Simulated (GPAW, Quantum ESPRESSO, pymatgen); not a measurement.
## Which functional reproduces the cell of PbSe (Clausthalite)?

The experiment: a structure determination of PbSe (Clausthalite) (doi:10.1107/S0108270187091509, 1987; from the Crystallography Open Database) gives coordinates of symmetry Fm-3m and, in the standard setting, a = 6.1213 Å, at 298 K. Of 1 other database entry left by a screen for date, conditions and known doubts (one for each paper, copies merged, outliers from papers on other subjects dropped), 1 agrees within 0.3 % on the edges; its volume differs by +0.1 %. An edge of 6.124 Å at 300 K is reported in pmc:6486597. The calculations give a static lattice, without the thermal and zero-point expansion that the measured cell holds, so a cell somewhat smaller than measured can be the better one. How near does each level of theory come, and at what cost?

Calculated with Quantum ESPRESSO 7.5; plane-wave DFT, scalar-relativistic, without spin-orbit coupling; levels PBE, PBEsol, vdW-DF-cx, rVV10, rev-vdW-DF2 and PBE-D3(BJ), program as each step says.

## (1) The structure

The structure is cubic, space group Fm-3m (No. 225). Conventional cell: a = 6.121 Å, b = 6.121 Å, c = 6.121 Å, α = 90.00°, β = 90.00°, γ = 90.00°. Nearest to Pb lie 6 Se at 3.06 Å. Nearest to Se lie 6 Pb at 3.06 Å. Farther neighbours and most contacts between anions are not listed.

## (2) PBE, the base run (Quantum ESPRESSO, GBRV 1.5 ultrasoft)

PBE is the base level; it sets the cell against which the other runs are read. The cutoff is 544 eV.

Input file pw.in:

```
&control
  calculation = 'vc-relax'
  pseudo_dir = './'
  outdir = './tmp'
  disk_io = 'none'
  tstress = .true.
  tprnfor = .true.
  forc_conv_thr = 3.89e-04
  etot_conv_thr = 1.0e-4
  nstep = 60
/
&system
  ibrav = 0
  nat = 2
  ntyp = 2
  ecutwfc = 40
  ecutrho = 240
  occupations = 'smearing'
  smearing = 'fd'
  degauss = 0.00367
/
&electrons
  conv_thr = 1.0e-08
  mixing_beta = 0.4
  electron_maxstep = 120
/
&ions
/
&cell
  press_conv_thr = 0.15
/
ATOMIC_SPECIES
  Pb 207.200 pb_pbe_v1.uspp.F.UPF
  Se 78.971 se_pbe_v1.uspp.F.UPF
CELL_PARAMETERS angstrom
  0.00000000 3.06065000 3.06065000
  3.06065000 0.00000000 3.06065000
  3.06065000 3.06065000 0.00000000
ATOMIC_POSITIONS crystal
  Pb 0.00000000 0.00000000 0.00000000
  Se 0.50000000 0.50000000 0.50000000
K_POINTS automatic
  8 8 8 0 0 0
```

Run with:

```sh
$ OMP_NUM_THREADS=1 mpirun -n 4 pw.x -nk 4 -in pw.in > pw.x.log
```

The program printed:

```text
Program PWSCF v.7.5 starts

     This program is part of the open-source Quantum ESPRESSO suite
     for quantum simulation of materials; please cite
         "P. Giannozzi et al., J. Phys.:Condens. Matter 21 395502 (2009);
         "P. Giannozzi et al., J. Phys.:Condens. Matter 29 465901 (2017);
         "P. Giannozzi et al., J. Chem. Phys. 152 154105 (2020);
          URL
     in publications or presentations arising from this work. More details at

     Parallel version (MPI & OpenMP), running on       4 processor cores
     Number of MPI processes:                 4
     Threads/MPI process:                     1

     MPI processes distributed on     1 nodes
     280667 MiB available memory on the printing compute node when the environment starts

     Current dimensions of program PWSCF are:
     Max number of different atomic species (ntypx) = 10
     Max number of k-points (npk) =  40000
     Max angular momentum in pseudopotentials (lmaxx) =  4
     Message from routine setup:
     using ibrav=0 with symmetry is DISCOURAGED, use correct ibrav instead

     K-points division:     npool     =       4
     Subspace diagonalization in iterative solution of the eigenvalue problem:
     a serial algorithm will be used

     G-vector sticks info
     --------------------
     sticks:   dense  smooth     PW     G-vecs:    dense   smooth      PW
     Sum        1111     745    223                24309    13323    2229

     Using Slab Decomposition

     bravais-lattice index     =            0
     lattice parameter (alat)  =       8.1795  a.u.
     unit-cell volume          =     386.9614 (a.u.)^3
     number of atoms/cell      =            2
     number of atomic types    =            2
     number of electrons       =        20.00
     number of Kohn-Sham states=           14
     kinetic-energy cutoff     =      40.0000  Ry
     charge density cutoff     =     240.0000  Ry
     scf convergence threshold =      1.0E-08
     mixing beta               =       0.4000
     number of iterations used =            8  plain     mixing
     energy convergence thresh.=      1.0E-04
     force convergence thresh. =      3.9E-04
     press convergence thresh. =      1.5E-01
     Exchange-correlation= SLA  PW   PBE  PBE
                           (   1   4   3   4   0   0   0)
     nstep                     =           60

     celldm(1)=   8.179515  celldm(2)=   0.000000  celldm(3)=   0.000000
     celldm(4)=   0.000000  celldm(5)=   0.000000  celldm(6)=   0.000000

     crystal axes: (cart. coord. in units of alat)
               a(1) = (   0.000000   0.707107   0.707107 )
               a(2) = (   0.707107   0.000000   0.707107 )
               a(3) = (   0.707107   0.707107   0.000000 )

     reciprocal axes: (cart. coord. in units 2 pi/alat)
               b(1) = ( -0.707107  0.707107  0.707107 )
               b(2) = (  0.707107 -0.707107  0.707107 )
               b(3) = (  0.707107  0.707107 -0.707107 )

     PseudoPot. # 1 for Pb read from file:
     ./pb_pbe_v1.uspp.F.UPF
     Pseudo is Ultrasoft + core correction, Zval = 14.0
     Generated by new atomic code, or converted to UPF format
     Using radial grid of  899 points,  6 beta functions with:
                l(1) =   0
                l(2) =   0
                l(3) =   1
                l(4) =   1
                l(5) =   2
                l(6) =   2
     Q(r) pseudized with  6 coefficients,  rinner =    1.000   1.000   1.000
                                                       1.000   1.000

     PseudoPot. # 2 for Se read from file:
     ./se_pbe_v1.uspp.F.UPF
     Pseudo is Ultrasoft + core correction, Zval =  6.0
     Generated by new atomic code, or converted to UPF format
     Using radial grid of  877 points,  6 beta functions with:
                l(1) =   0
                l(2) =   0
                l(3) =   1
                l(4) =   1
[...]
Q(r) pseudized with  8 coefficients,  rinner =    1.300   1.300   1.300
                                                       1.300   1.300

     atomic species   valence    mass     pseudopotential
     Pb               14.00   207.20000     Pb( 1.00)
     Se                6.00    78.97100     Se( 1.00)

     48 Sym. Ops., with inversion, found

   Cartesian axes

     site n.     atom                  positions (alat units)
         1        Pb     tau(   1) = (   0.0000000   0.0000000   0.0000000  )
         2        Se     tau(   2) = (   0.7071068   0.7071068   0.7071068  )

     number of k points=    29  Fermi-Dirac smearing, width (Ry)=  0.0037
     [... k-point list left out ...]

     Dense  grid:    24309 G-vectors     FFT dimensions: (  45,  45,  45)

     Smooth grid:    13323 G-vectors     FFT dimensions: (  36,  36,  36)

     Estimated max dynamical RAM per process >      44.86 MB

     Estimated total dynamical RAM >     161.65 MB

     Check: negative core charge=   -0.000003

     Initial potential from superposition of free atoms

     starting charge      19.9976, renormalised to      20.0000

     negative rho (up, down):  1.543E-02 0.000E+00
     Starting wfcs are   13 randomized atomic wfcs +    1 random wfcs

     total cpu time spent up to now is        1.7 secs

     per-process dynamical memory:    42.3 Mb

[...]
celldm(1)=   8.179515  celldm(2)=   0.000000  celldm(3)=   0.000000
     celldm(4)=   0.000000  celldm(5)=   0.000000  celldm(6)=   0.000000

     crystal axes: (cart. coord. in units of alat)
               a(1) = (   0.000000   0.717672   0.717672 )
               a(2) = (   0.717672  -0.000000   0.717672 )
               a(3) = (   0.717672   0.717672  -0.000000 )

     reciprocal axes: (cart. coord. in units 2 pi/alat)
               b(1) = ( -0.696697  0.696697  0.696697 )
               b(2) = (  0.696697 -0.696697  0.696697 )
               b(3) = (  0.696697  0.696697 -0.696697 )

     PseudoPot. # 1 for Pb read from file:
     ./pb_pbe_v1.uspp.F.UPF
     Pseudo is Ultrasoft + core correction, Zval = 14.0
     Generated by new atomic code, or converted to UPF format
     Using radial grid of  899 points,  6 beta functions with:
[...]
Q(r) pseudized with  6 coefficients,  rinner =    1.000   1.000   1.000
                                                       1.000   1.000

     PseudoPot. # 2 for Se read from file:
     ./se_pbe_v1.uspp.F.UPF
     Pseudo is Ultrasoft + core correction, Zval =  6.0
     Generated by new atomic code, or converted to UPF format
     Using radial grid of  877 points,  6 beta functions with:
[...]
l(2) =   0
                l(3) =   1
                l(4) =   1
                l(5) =   2
                l(6) =   2
     Q(r) pseudized with  8 coefficients,  rinner =    1.300   1.300   1.300
                                                       1.300   1.300

     atomic species   valence    mass     pseudopotential
     Pb               14.00   207.20000     Pb( 1.00)
     Se                6.00    78.97100     Se( 1.00)

     48 Sym. Ops., with inversion, found

   Cartesian axes

     site n.     atom                  positions (alat units)
         1        Pb     tau(   1) = (  -0.0000000   0.0000000  -0.0000000  )
         2        Se     tau(   2) = (   0.7176719   0.7176719   0.7176719  )

     number of k points=    29  Fermi-Dirac smearing, width (Ry)=  0.0037
     [... k-point list left out ...]

     Dense  grid:    25509 G-vectors     FFT dimensions: (  45,  45,  45)

     Smooth grid:    13803 G-vectors     FFT dimensions: (  36,  36,  36)

     Estimated max dynamical RAM per process >      46.88 MB

     Estimated total dynamical RAM >     168.82 MB

     Check: negative core charge=   -0.000003

     Initial potential from superposition of free atoms

     starting charge      19.9976, renormalised to      20.0000

[...]
Starting wfcs are   13 randomized atomic wfcs +    1 random wfcs

[...]
per-process dynamical memory:    43.9 Mb

     Self-consistent Calculation

[...]
c_bands:  2 eigenvalues not converged
     c_bands:  1 eigenvalues not converged
[...]
total energy              =    -207.84266229 Ry
[...]
iteration #  5     ecut=    40.00 Ry     beta= 0.40
     Davidson diagonalization with overlap
     ethr =  4.89E-08,  avg # of iterations =  8.3

[...]
total cpu time spent up to now is       38.2 secs

     total energy              =    -207.84267259 Ry
     estimated scf accuracy    <       0.00000209 Ry

     iteration #  6     ecut=    40.00 Ry     beta= 0.40
     Davidson diagonalization with overlap
     ethr =  1.05E-08,  avg # of iterations =  3.4

[...]
total cpu time spent up to now is       38.9 secs

     total energy              =    -207.84267322 Ry
     estimated scf accuracy    <       0.00000022 Ry

     iteration #  7     ecut=    40.00 Ry     beta= 0.40
     Davidson diagonalization with overlap
     ethr =  1.08E-09,  avg # of iterations =  5.6

     negative rho (up, down):  1.523E-02 0.000E+00

     total cpu time spent up to now is       39.8 secs

     total energy              =    -207.84267337 Ry
     estimated scf accuracy    <          2.7E-09 Ry

     iteration #  8     ecut=    40.00 Ry     beta= 0.40
     Davidson diagonalization with overlap
     ethr =  1.36E-11,  avg # of iterations =  7.1

     negative rho (up, down):  1.523E-02 0.000E+00

     total cpu time spent up to now is       40.9 secs

     total energy              =    -207.84267338 Ry
     estimated scf accuracy    <          2.5E-09 Ry

     iteration #  9     ecut=    40.00 Ry     beta= 0.40
     Davidson diagonalization with overlap
     ethr =  1.24E-11,  avg # of iterations =  2.0

     negative rho (up, down):  1.523E-02 0.000E+00

     total cpu time spent up to now is       41.5 secs

     End of self-consistent calculation
     [... eigenvalues left out ...]
     the Fermi energy is     7.7012 ev

!    total energy              =    -207.84267339 Ry
     estimated scf accuracy    <          4.3E-11 Ry
     smearing contrib. (-TS)   =      -0.00000794 Ry
     internal energy E=F+TS    =    -207.84266545 Ry

     The total energy is F=E-TS. E is the sum of the following terms:
     one-electron contribution =     -42.09215734 Ry
     hartree contribution      =      33.50504016 Ry
     xc contribution           =     -93.06143304 Ry
     ewald contribution        =    -106.19411523 Ry

     convergence has been achieved in   9 iterations

     negative rho (up, down):  1.523E-02 0.000E+00

     Forces acting on atoms (cartesian axes, Ry/au):

     atom    1 type  1   force =    -0.00000000   -0.00000000    0.00000000
     atom    2 type  2   force =     0.00000000    0.00000000   -0.00000000

     Total force =     0.000000     Total SCF correction =     0.000000

     Computing stress (Cartesian axis) and pressure

     negative rho (up, down):  1.523E-02 0.000E+00
          total   stress  (Ry/bohr**3)                   (kbar)     P=       -0.04
  -0.00000027   0.00000000   0.00000000           -0.04        0.00        0.00
   0.00000000  -0.00000027   0.00000000            0.00       -0.04        0.00
   0.00000000   0.00000000  -0.00000027            0.00        0.00       -0.04

     Message from routine punch:
     Nothing written, as per user request (disk_io='none')

     [... timings left out ...]
=------------------------------------------------------------------------------=
   JOB DONE.
=------------------------------------------------------------------------------=
```

Run time: 43 s. Hardware: 4 MPI ranks of Arm Neoverse N1, shared host; peak memory 0.33 GiB; 2.9 min of CPU time.

Step by step:

```csv
step,energy less that of the first step (eV),largest force (eV/Å),volume (Å³)
1,0.0000,0.0000,57.34
2,-0.0083,0.0000,58.02
3,-0.0144,0.0000,58.76
4,-0.0179,0.0000,59.90
5,-0.0179,0.0000,59.95
6,-0.0183,0.0000,59.95
```

```csv
"conventional cell, symmetrised",before,after,change
a (Å),6.121,6.213,+1.5 %
b (Å),6.121,6.213,+1.5 %
c (Å),6.121,6.213,+1.5 %
volume (Å³/atom),28.67,29.98,+4.5 %
```

The relaxed structure:

```
CELL_PARAMETERS angstrom
0.00000 3.10638 3.10638
3.10638 0.00000 3.10638
3.10638 3.10638 0.00000
ATOMIC_POSITIONS crystal
Pb 0.00000 0.00000 0.00000
Se 0.50000 0.50000 0.50000
```

Quantum ESPRESSO ends a cell relaxation with one calculation on a basis chosen anew, whose energy isn't comparable with those of the walk. The program keeps the symmetry of the start, so no distortion to lower symmetry was tested.

Conventional cell: a = 6.2128 Å (+1.49 %); volume 29.975 Å³ an atom.

PBE: volume error +4.5 %.

## (3) PBEsol

PBEsol weakens the gradient correction of PBE to suit densely packed solids, so it should fall between LDA and PBE.

Edit pw.in of step 2 so:

```diff
@@ -32,4 +32,4 @@
 ATOMIC_SPECIES
-  Pb 207.200 pb_pbe_v1.uspp.F.UPF
-  Se 78.971 se_pbe_v1.uspp.F.UPF
+  Pb 207.200 pb_pbesol_v1.uspp.F.UPF
+  Se 78.971 se_pbesol_v1.uspp.F.UPF
 CELL_PARAMETERS angstrom
```

The program printed:

```text
[banner, memory and clock lines left out]
Program PWSCF v.7.5 starts

          URL

     Message from routine setup:
     using ibrav=0 with symmetry is DISCOURAGED, use correct ibrav instead

     G-vector sticks info

     bravais-lattice index     =            0
     lattice parameter (alat)  =       8.1795  a.u.
     unit-cell volume          =     386.9614 (a.u.)^3
     number of atoms/cell      =            2
[...]
Computing stress (Cartesian axis) and pressure

     negative rho (up, down):  1.505E-02 0.000E+00
          total   stress  (Ry/bohr**3)                   (kbar)     P=        0.08
[...]
-0.00000000   0.00000057  -0.00000000           -0.00        0.08       -0.00
   0.00000000  -0.00000000   0.00000057            0.00       -0.00        0.08

     Message from routine punch:
     Nothing written, as per user request (disk_io='none')

     [... timings left out ...]
[key lines of the parts left out:]
!    total energy              =    -207.27147350 Ry
the Fermi energy is     8.3128 ev
convergence has been achieved in  10 iterations
```

Elapsed: 36 s, on 4 MPI ranks; peak memory 0.32 GiB.

Conventional cell: a = 6.0962 Å (-0.41 %); volume 28.319 Å³ an atom.

PBEsol: volume error -1.2 %, against +4.5 % for PBE; the edges move by 1.88 % at most.

## (4) vdW-DF-cx

vdW-DF-cx is a nonlocal functional that holds dispersion in the density itself; it runs on the PBE potentials.

Edit pw.in of step 3 so:

```diff
@@ -20,2 +20,3 @@
   degauss = 0.00367
+  input_dft = 'vdw-df-cx'
 /
@@ -32,4 +33,4 @@
 ATOMIC_SPECIES
-  Pb 207.200 pb_pbesol_v1.uspp.F.UPF
-  Se 78.971 se_pbesol_v1.uspp.F.UPF
+  Pb 207.200 pb_pbe_v1.uspp.F.UPF
+  Se 78.971 se_pbe_v1.uspp.F.UPF
 CELL_PARAMETERS angstrom
```

The program printed:

```text
[banner, memory and clock lines left out]
Program PWSCF v.7.5 starts

          URL

     IMPORTANT: XC functional enforced from input :
     Exchange-correlation= VDW-DF-CX
                           (   1   4  27   0   1   0   0)
     Any further DFT definition will be discarded
     Please, verify this is what you really want

     Message from routine setup:
     using ibrav=0 with symmetry is DISCOURAGED, use correct ibrav instead

[...]
-0.00000000  -0.00000000  -0.00000001           -0.00       -0.00       -0.00

     Message from routine punch:
     Nothing written, as per user request (disk_io='none')

     [... timings left out ...]
Note: The following floating-point exceptions are signalling: IEEE_UNDERFLOW_FLAG
Note: The following floating-point exceptions are signalling: IEEE_UNDERFLOW_FLAG
Note: The following floating-point exceptions are signalling: IEEE_UNDERFLOW_FLAG
Note: The following floating-point exceptions are signalling: IEEE_UNDERFLOW_FLAG
[key lines of the parts left out:]
!    total energy              =    -207.18547778 Ry
the Fermi energy is     8.2161 ev
convergence has been achieved in  10 iterations
```

It took 78 s on 4 MPI ranks; peak memory 0.51 GiB; 5.2 min of CPU time.

Conventional cell: a = 6.1153 Å (-0.10 %); volume 28.587 Å³ an atom.

vdW-DF-cx: volume error -0.3 %, against +4.5 % for PBE; the edges move by 1.57 % at most.

## (5) PBE, fixed cell

Holding the measured cell shows how hard the functional pushes on it.

Edit pw.in of step 4 so:

```diff
@@ -1,3 +1,3 @@
 &control
-  calculation = 'vc-relax'
+  calculation = 'relax'
   pseudo_dir = './'
@@ -20,3 +20,2 @@
   degauss = 0.00367
-  input_dft = 'vdw-df-cx'
 /
@@ -28,5 +27,2 @@
 &ions
-/
-&cell
-  press_conv_thr = 0.15
 /
```

The program printed:

```text
[banner, memory and clock lines left out]
Program PWSCF v.7.5 starts

          URL

     Message from routine setup:
     using ibrav=0 with symmetry is DISCOURAGED, use correct ibrav instead

     G-vector sticks info

     bravais-lattice index     =            0
     lattice parameter (alat)  =       8.1795  a.u.
     unit-cell volume          =     386.9614 (a.u.)^3
     number of atoms/cell      =            2
[...]
bfgs converged in   1 scf cycles and   0 bfgs steps
     (criteria: energy <  1.0E-04 Ry, force <  3.9E-04 Ry/Bohr)

     End of BFGS Geometry Optimization

     Final energy             =    -207.8413283709 Ry
Begin final coordinates

ATOMIC_POSITIONS (crystal)
Pb               0.0000000000        0.0000000000        0.0000000000
Se               0.5000000000        0.5000000000        0.5000000000
End final coordinates

     Message from routine punch:
     Nothing written, as per user request (disk_io='none')

     [... timings left out ...]
[key lines of the parts left out:]
!    total energy              =    -207.84132837 Ry
the Fermi energy is     8.3384 ev
convergence has been achieved in   9 iterations
```

The job ended after 9.6 s (4 MPI ranks; peak memory 0.3 GiB).

Fixed cell: the pressure is +2.3 GPa, so this level wants a larger cell.

(Continued in part 2 of 2.)

[Logs are printed without paths, hosts, clocks, repeated set-up lines and the standing remarks that a program may print on its own settings, such as how far it seeks lower states.]

[Hosts, paths, dates, database ids (printed as entryN), source tags and the programs' standing remarks are cut or masked in the printed files.]

[Quantum ESPRESSO's closing line is left out.]
